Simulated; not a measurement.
# V_O in ZnO (P6_3mc), charge +2, part 2 of 2

How does the lattice of ZnO (P6_3mc) respond to V_O at charge +2, and which states lie at the filling edge? The model is a cell of 72 host atoms with 1 O taken out.

Plane-wave PAW DFT, r2SCAN; relaxation and single points of a defect supercell at fixed charge in a uniform background.

So far: Starting point; Relaxing the atoms, r2SCAN.

## (3) Single point on the relaxed structure

Level of this step: plane-wave PAW DFT, r2SCAN; single point of a charged defect supercell on the structure relaxed with r2SCAN; PAW set soft_1.

The relaxed structure is kept and the sampling changed to a 2×2×2 shifted mesh. This run also reports how far each state near the gap is spread.

The sampling is now a 2×2×2 shifted mesh.

File qp2.point/input.yaml:

```yaml
crystal:
  checkpoint: "../qp2.relax.run"
  host: checkpoint
total_charge: 2
basis:
  ecutwfc: 500
  xc_grid: 2
hamiltonian:
  xc: r2scan
  pseudopotentials: { kind: paw, paw: { folder: soft_1 } }
kpoints:
  mp_grid: { grid: [2, 2, 2], shift: [0.5, 0.5, 0.5] }
scf:
  occupations: { method: fermi_dirac, width: 0.01 }
  max_iter: 80
output:
  forces: true
  eigenvalues: true
  charged_corrections:
    epsilon: [5.3, 5.3, 5.34]
    static_epsilon: [10.07, 10.07, 10.93]
    defect_position: [0.555556, 0.444444, 0.439946]
  eigenstates: { localisation: true }
  populations: true
  band_densities: [{ bands: [v1, v1] }, { bands: [c1, c1] }]
  write_density: true
  write_potential: true
  volumetric_format: npy
checkpoint:
  read: "../qp2.relax.run"
  write: "../qp2.point.run"
  compress: false
  write_wavefunctions: false
  write_every: 100000
```

Run with:

```sh
$ dft run input.yaml --threads 4 --pin off --max-ram 15073MiB --backend cpu --events-out ev --progress --plain --runs-dir out
```

Numbers of over 12 decimals in the logs are rounded to 6 here.

Log:

```text
[...]
crystal.checkpoint: the structure is that of <dir>, a `relax` run, at its step 7: its result, under r2scan at a charge of 2 e; 71 atoms read, 0 with a starting moment; crystal.structure_sha256 for this input is
[...]
Crystal: 71 atoms, lattice volume = 889.086 Å³
Basis set: ecut = 500 eV, 22617 PW (Γ), exchange–correlation on 144×144×160 points (8 copies of the dense FFT grid, shifted against one another)
Bands: 391, of which v1, the nominal top of the filled ones, is band 320 counted from 1 (319 counted from 0)
Symmetry: 1 space group operations
[...]
k-points: 4 of 8 (time reversal used)
[...]
SCF iter   8: F=-139661.673440 eV  HF=-139661.673440 eV  |F-HF|=3.09e-9  |Δ(HF+E_count)|=  2.04e-10  Δρ=9.60e-7  dr2=1.49e-8  dr2_τ=1.94e-10  ethr=1.56e-11  ⟨swp⟩=7.0  Hψ=9120  notcnv=0
SCF 1 converged in 8 iterations: F = -139661.673440 eV  dr2 = 1.49e-8
[...]
SCF converged after 8 iterations
Free energy (F): -139661.673440 eV
[...]
Internal energy: -139661.673440 eV  (E = F + TS)
E sigma→0 (E₀):  -139661.673440 eV
Fermi energy:    7.052671 eV
[...]
--- Forces (eV/Å), atoms counted from 1 ---
  atom   1  Zn    -0.01021090     0.00439788     0.00335528
  atom   2  Zn     0.00747922    -0.00862399     0.01105444
  atom   3  O      0.00441832     0.00354260    -0.00018684
  [... 7 atoms left out ...]
  atom  11  O      0.00126994     0.01220711    -0.00179553
  [... 15 atoms left out ...]
  atom  27  O     -0.00601959    -0.00185106    -0.00104683
  [... 2 atoms left out ...]
  atom  30  Zn     0.00349890     0.00205521    -0.00018355
  [... 2 atoms left out ...]
  atom  33  Zn     0.00211764    -0.00132909     0.00091948
  [... 1 atom left out ...]
  atom  35  O     -0.00442950     0.00092146    -0.01028988
  [... 1 atom left out ...]
  atom  37  Zn     0.00390436    -0.00488482    -0.00999037
  [... 4 atoms left out ...]
  atom  42  O     -0.00769716    -0.00545379    -0.00320861
  [... 18 atoms left out ...]
  atom  61  Zn     0.00275682    -0.00596376    -0.00201076
  [... 4 atoms left out ...]
  atom  66  O     -0.00193131    -0.00944013    -0.00027799
  [... 5 atoms left out ...]
  max |Σ_I F_I| component: 1.03e-2 eV/Å
[...]
F Makov-Payne    = n/a  (the rows are of the electrons' constant alone; dft place-levels tells what screens the charge)
[...]
--- Band table (eV) ---
[...]
[... further k-points left out ...]
--- Löwdin populations: 71 sites ---
  site symbol       q [e]
     0     Zn     10.5152
     1     Zn     10.5197
     2      O      7.2874
  [... 7 atoms left out ...]
    10      O      7.2877
  [... 15 atoms left out ...]
    26      O      7.2877
  [... 2 atoms left out ...]
    29     Zn     10.5677
  [... 2 atoms left out ...]
    32     Zn     10.5596
  [... 1 atom left out ...]
    34      O      7.2920
  [... 1 atom left out ...]
    36     Zn     10.5676
  [... 4 atoms left out ...]
    41      O      7.2877
  [... 18 atoms left out ...]
    60     Zn     10.5678
  [... 4 atoms left out ...]
    65      O      7.2874
  [... 5 atoms left out ...]
  spilling = 0.008964 (of n_electrons = 640.000000)
--- Band densities, each state counted as filled ---
  window                                       electrons  max residual (eV)  cut levels
  bands: [v1, v1]                               2.000000             2.1e-9           0
  bands: [c1, c1]                               2.000000             1.5e-4           0
```

The job ended after 3.2 min (4 threads of Arm Neoverse V2, shared host; peak memory 7.6 GiB; 12 min of CPU time).

Under r2SCAN at a 2×2×2 shifted mesh the largest force component on this structure is 0.01 eV/Å.

From eigenstates.tsv, first k-point; energies on the run's zero. The participation number counts the atoms that a state is spread over, of 71; bands count from 0.

```csv
spin,band,energy (eV),occupation,participation,largest share on,share
both,314,5.744,2.00,46.9,O4,0.05
both,315,5.805,2.00,52.7,O15,0.04
both,316,5.820,2.00,51.1,O43,0.04
both,317,5.824,2.00,50.1,O31,0.04
both,318,5.952,2.00,52.2,O50,0.04
both,319,6.033,2.00,46.1,O23,0.05
both,320,8.473,0.00,44.3,Zn37,0.06
both,321,9.134,0.00,35.9,Zn61,0.08
both,322,9.484,0.00,54.1,Zn37,0.05
both,323,9.630,0.00,54.0,Zn33,0.05
both,324,10.183,0.00,54.6,Zn18,0.04
```

Under r2SCAN at the first k-point of a 2×2×2 shifted mesh, the highest filled state is spread over 46 of 71 atoms, and the lowest empty one, 2.44 eV above it, is spread over 44 of 71 atoms.

Löwdin populations of the atoms near the centre, and their excess over far atoms of the same element, which can also hold differences between inequivalent host sites (the log counts sites from 0):

```csv
atom,distance from the centre (Å),electrons,excess
Zn37,2.47,10.568,0.042
Zn30,2.47,10.568,0.042
Zn61,2.47,10.568,0.042
Zn33,2.57,10.560,0.034
O11,3.27,7.288,-0.009
O42,3.28,7.288,-0.009
O35,3.28,7.292,-0.005
O3,3.28,7.287,-0.009
```

Smooth density of the highest filled band in the ac plane at fractional y = 0.444, through the centre, with atoms of Zn and O within 0.45 Å of it.

Values in units of 1e-2 Å⁻³, 13 rows by 16 columns, each cell a mean:
```
0.1 0.1 1.2 4.7 2.5 0.2 0.0 0.3 2.8 2.8 0.5 0.0 0.1 2.2 4.7 1.5
0.0 0.0 0.3 0.3 0.4 0.1 0.0 0.1 0.2 0.2 0.1 0.0 0.1 0.4 0.3 0.3
0.0 0.0 0.1 1.0 0.3 0.0 0.0 0.0 0.3 0.3 0.0 0.0 0.0 0.2 1.0 0.1
0.1 0.1 0.1 1.7 0.4 0.1 0.1 0.0 0.4 0.6 0.0 0.1 0.1 0.3 1.8 0.2
0.1 0.1 0.0 0.0 0.0 0.0 0.1 0.0 0.0 0.0 0.0 0.1 0.1 0.0 0.0 0.0
0.0 0.0 0.0 0.0 0.0 0.0 0.0 0.0 0.0 0.0 0.0 0.0 0.0 0.0 0.0 0.0
0.0 0.0 0.0 0.2 0.1 0.0 0.0 0.0 0.0 0.0 0.0 0.0 0.0 0.1 0.2 0.0
0.0 0.0 0.1 0.5 0.2 0.0 0.0 0.0 0.0 0.0 0.0 0.0 0.0 0.2 0.5 0.1
0.0 0.0 0.0 0.0 0.0 0.0 0.0 0.0 0.0 0.0 0.0 0.0 0.0 0.0 0.0 0.0
0.1 0.1 0.3 3.6 1.3 0.1 0.1 0.0 0.1 0.1 0.0 0.1 0.1 0.9 3.8 0.4
0.3 0.3 0.1 0.3 0.1 0.2 0.3 0.1 1.5 1.9 0.1 0.2 0.2 0.1 0.3 0.1
0.0 0.0 0.0 0.0 0.0 0.0 0.0 0.0 0.0 0.0 0.0 0.0 0.0 0.0 0.0 0.0
0.1 0.1 0.1 0.1 0.1 0.0 0.1 0.0 0.1 0.1 0.1 0.1 0.0 0.1 0.0 0.1
```
Columns run along a (9.9 Å), rows up along c (10.6 Å). Atoms in or near the plane, at fractional coordinates: Zn at (0.22, 0.25), O at (0.22, 0.44), Zn at (0.22, 0.75), O at (0.22, 0.94), Zn at (0.56, 0.20), Zn at (0.56, 0.75), O at (0.56, 0.94), Zn at (0.89, 0.25), O at (0.89, 0.44), Zn at (0.89, 0.75), O at (0.89, 0.94).

Smooth density of the lowest empty band in the ac plane at fractional y = 0.444, through the centre, with atoms of Zn and O within 0.45 Å of it.

Ten steps, logarithmic in the rise over the least value, from '_' (0.04 × 1e-2 Å⁻³) to '@' (4.50 × 1e-2 Å⁻³), each cell a mean:
```
..::::..::**####--..::::....++####==__::--::__==####++::
..::....--##%%%%==__::::....**%%%%++__..::..__++%%%%**::
..::......==**++....::::..__--++++::__::::..__::++**--..
::::::::........::::------::::....::::------::..........
::::::::::::::::----------==--::::--==----------::::::::
::....::::==**==----::::------++==----::::----::++++::::
______....--==--::::..__..::------::::____..::::--==::..
________::------::________::======--..______..--------..
______..::--------..__..::--++++++==--..__..::--------::
::::::::::::------========++++****++++======--------::::
--====--::......--++++********************++==--......--
======--::::====..==****################**++--::====::::
--====----**@@@@++::++**##############****==::**@@%%++--
--====--==##@@@@**..==****##########****++==::##@@%%**--
----------==++++::::==++******####****++++--..--++==----
----------::....::--====++**********++++==--::......::--
--::::----::::::--------==++******++++==--------::::::--
::....::::--++==--::..::--============::..::----==++::::
______..::::--::....____..--++%%##==--______....----::..
________..::::::::______..--==%%##==::______..::::::::..
______..::::::::::..____..::..----....____....::::::::..
::::::::::::::::::::::::::::::....::::::::::::::::::::::
::----::::......::--------::......::::------::........::
::----::..::--::..::------..::----..::------::..::--::..
```
Columns run along a (9.9 Å), rows up along c (10.6 Å). Atoms in or near the plane, at fractional coordinates: Zn at (0.22, 0.25), O at (0.22, 0.44), Zn at (0.22, 0.75), O at (0.22, 0.94), Zn at (0.56, 0.20), Zn at (0.56, 0.75), O at (0.56, 0.94), Zn at (0.89, 0.25), O at (0.89, 0.44), Zn at (0.89, 0.75), O at (0.89, 0.94).

Valence density in the ac plane at fractional y = 0.444, through the centre, with atoms of Zn and O within 0.45 Å of it. It is the smooth field of the valence electrons, not physical close to the nuclei.

Values in e/Å³, 13 rows by 16 columns, each cell a mean:
```
 0  0  1  5  3  0  0  0  4  5  1  0  0  2  6  2
 0  0  0  2  1  0  0  0  1  1  0  0  0  1  2  1
 0  0  1  8  2  0  0  0  5  6  0  0  0  2  9  1
 0  0  1 13  4  0  0  0  8 10  1  0  0  2 14  2
 0  0  0  0  0  0  0  0  0  0  0  0  0  0  0  0
 0  0  0  0  0  0  0  0  0  0  0  0  0  0  0  0
 0  0  1  3  1  0  0  0  0  0  0  0  0  1  3  1
 0  0  1  5  2  0  0  0  0  0  0  0  0  2  5  1
 0  0  0  1  1  0  0  0  0  0  0  0  0  0  1  0
 0  0  1 17  6  0  0  0  2  2  0  0  0  4 19  2
 0  0  0  3  1  0  0  0 10 13  1  0  0  1  3  1
 0  0  0  0  0  0  0  0  0  0  0  0  0  0  0  0
 0  0  0  1  0  0  0  0  1  1  0  0  0  0  1  0
```
Columns run along a (9.9 Å), rows up along c (10.6 Å). Atoms in or near the plane, at fractional coordinates: Zn at (0.22, 0.25), O at (0.22, 0.44), Zn at (0.22, 0.75), O at (0.22, 0.94), Zn at (0.56, 0.20), Zn at (0.56, 0.75), O at (0.56, 0.94), Zn at (0.89, 0.25), O at (0.89, 0.44), Zn at (0.89, 0.75), O at (0.89, 0.94).

From the caveats of place-levels on the r2SCAN run of this state at a 2×2×2 shifted mesh, each cut to its opening words:

- charge +2: it parts from the run at its places by a charge that spreads by about 2.5 Å along one vector (1.5 Å or more is wide), by its potential at epsilon [5.3, 5.3, [...]
- charge +2: its displacements don't fall off away from the defect: farther atoms stand 0.017 Å off the host's places

## (4) What came out

```json
{"charge": "+2", "total moment": "none, the run has no spin polarisation", "energy gained in the first finished relaxation of this state as set up": "2.93 eV, from the randomly displaced start", "largest displacement from the ideal sites": "0.56 Å", "atoms nearest to the centre": "Zn 2.47, Zn 2.47, Zn 2.47, Zn 2.57, O 3.27, O 3.28, O 3.28, O 3.28, O 3.28, O 3.28, O 3.28, O 3.28, O 3.29, O 3.29 Å", "highest filled state at the first k-point": "spread over 46 of 71 atoms", "lowest empty state at the first k-point": "2.44 eV above it, spread over 44 of 71 atoms"}
```

At charge +2 the cell relaxes by 2.93 eV from its start (a figure that depends in part on that start) in its first finished relaxation; after the last one (r2SCAN) atoms stand up to 0.56 Å from the ideal sites; at the first k-point the highest filled state is spread over 46 of 71 atoms and the lowest empty one lies 2.44 eV above it. place-levels (r2SCAN) holds charge +2 at 0 μB, and puts (+2/+1) at 1.32 eV (no change of the lowest state) above the valence top, with a gap of 1.17 eV. The energy fell by 2.929 eV from the randomly displaced start; against the sites as typed, Zn33 ends farthest off, by 0.56 Å, once the mean shift is taken out. Against a neutral run at the same places, place-levels reads the difference in charge as wide (2.52 Å where it is widest against the cell, wide from 1.48 Å); the carrier so read can be that of either run. Keep in mind: r2SCAN makes the gap too small and tends to spread out bound carriers.

[Logs are printed without paths, hosts, clocks, repeated set-up lines and the standing remarks that a program may print on its own settings, such as how far it seeks lower states.]

[Hosts, paths, dates, database ids (printed as entryN), source tags and the programs' standing remarks are cut or masked in the printed files.]

[A defect's name tells the site on which it was built; relaxed atoms can leave that site.]

[For some hosts the program warned that the k-mesh of the response run may be too coarse for force constants and the static dielectric constant; such warnings are not shown here.]
